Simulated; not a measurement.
## Liquid calcium in ammonia at 230 K (185 atoms): a reference run and its variants

Density of this cell: 0.660 g/cm³. The cell holds 185 atoms: 45 N, 135 H and 5 Ca. Cell: a = 13.449 Å, b = 13.449 Å, c = 13.449 Å, α = 90.0°, β = 90.0°, γ = 90.0°. 45 NH3, 5 Ca placed at random, at 0.66 g/cm³; overlaps pushed apart, then 10 ps at 330 K with divalent ions of Li, Roberts, Chakravorty and Merz (J. Chem. Theory Comput. 9, 2733 (2013)); MMFF94 bonds, angles, torsions, charges and radii (Halgren, J. Comput. Chem. 17, 490 (1996)) in harmonic and 12-6 forms; charges of ions scaled by 0.5. Snapshot after 20 ps at 230 K and fixed volume.

Geometry: as built.

Reference run: Kohn-Sham DFT, PBE, PAW (set soft_2), plane waves, cutoff 420 eV, Γ point, fermi-dirac smearing of 0.05 eV.

* r.m.s. force component: 0.7043 eV/Å
* pressure: 1.877 GPa
* spacing of highest filled and lowest empty level: 0.0402 eV
* SCF cycles: 14
* time: 23 s on 8 threads of Intel Xeon Platinum 8488C (Sapphire Rapids), shared host

Variants, in no order:
A. functional BLYP
B. JTH PAW set (1320 eV)
C. cutoff 200 eV
D. functional revPBE

**Question.** Rank the variants by how far their forces lie from the reference's, least first.

B, D, A, C.

| variant | Δ force, r.m.s. (meV/Å) | share of r.m.s. force (%) |
| --- | --- | --- |
| B. JTH PAW set (1320 eV) | 8.53 | 1.21 |
| D. functional revPBE | 34.2 | 4.85 |
| A. functional BLYP | 67.2 | 9.55 |
| C. cutoff 200 eV | 222 | 31.5 |

[Hosts, paths, dates, database ids (printed as entryN), source tags and the programs' standing remarks are cut or masked in the printed files.]

[The MMFF94 radii named for the starting cell were scaled by 0.96; in molecules described by MMFF94, hydrogen bound to N, O or S took a small fixed 12-6 site in their place.]
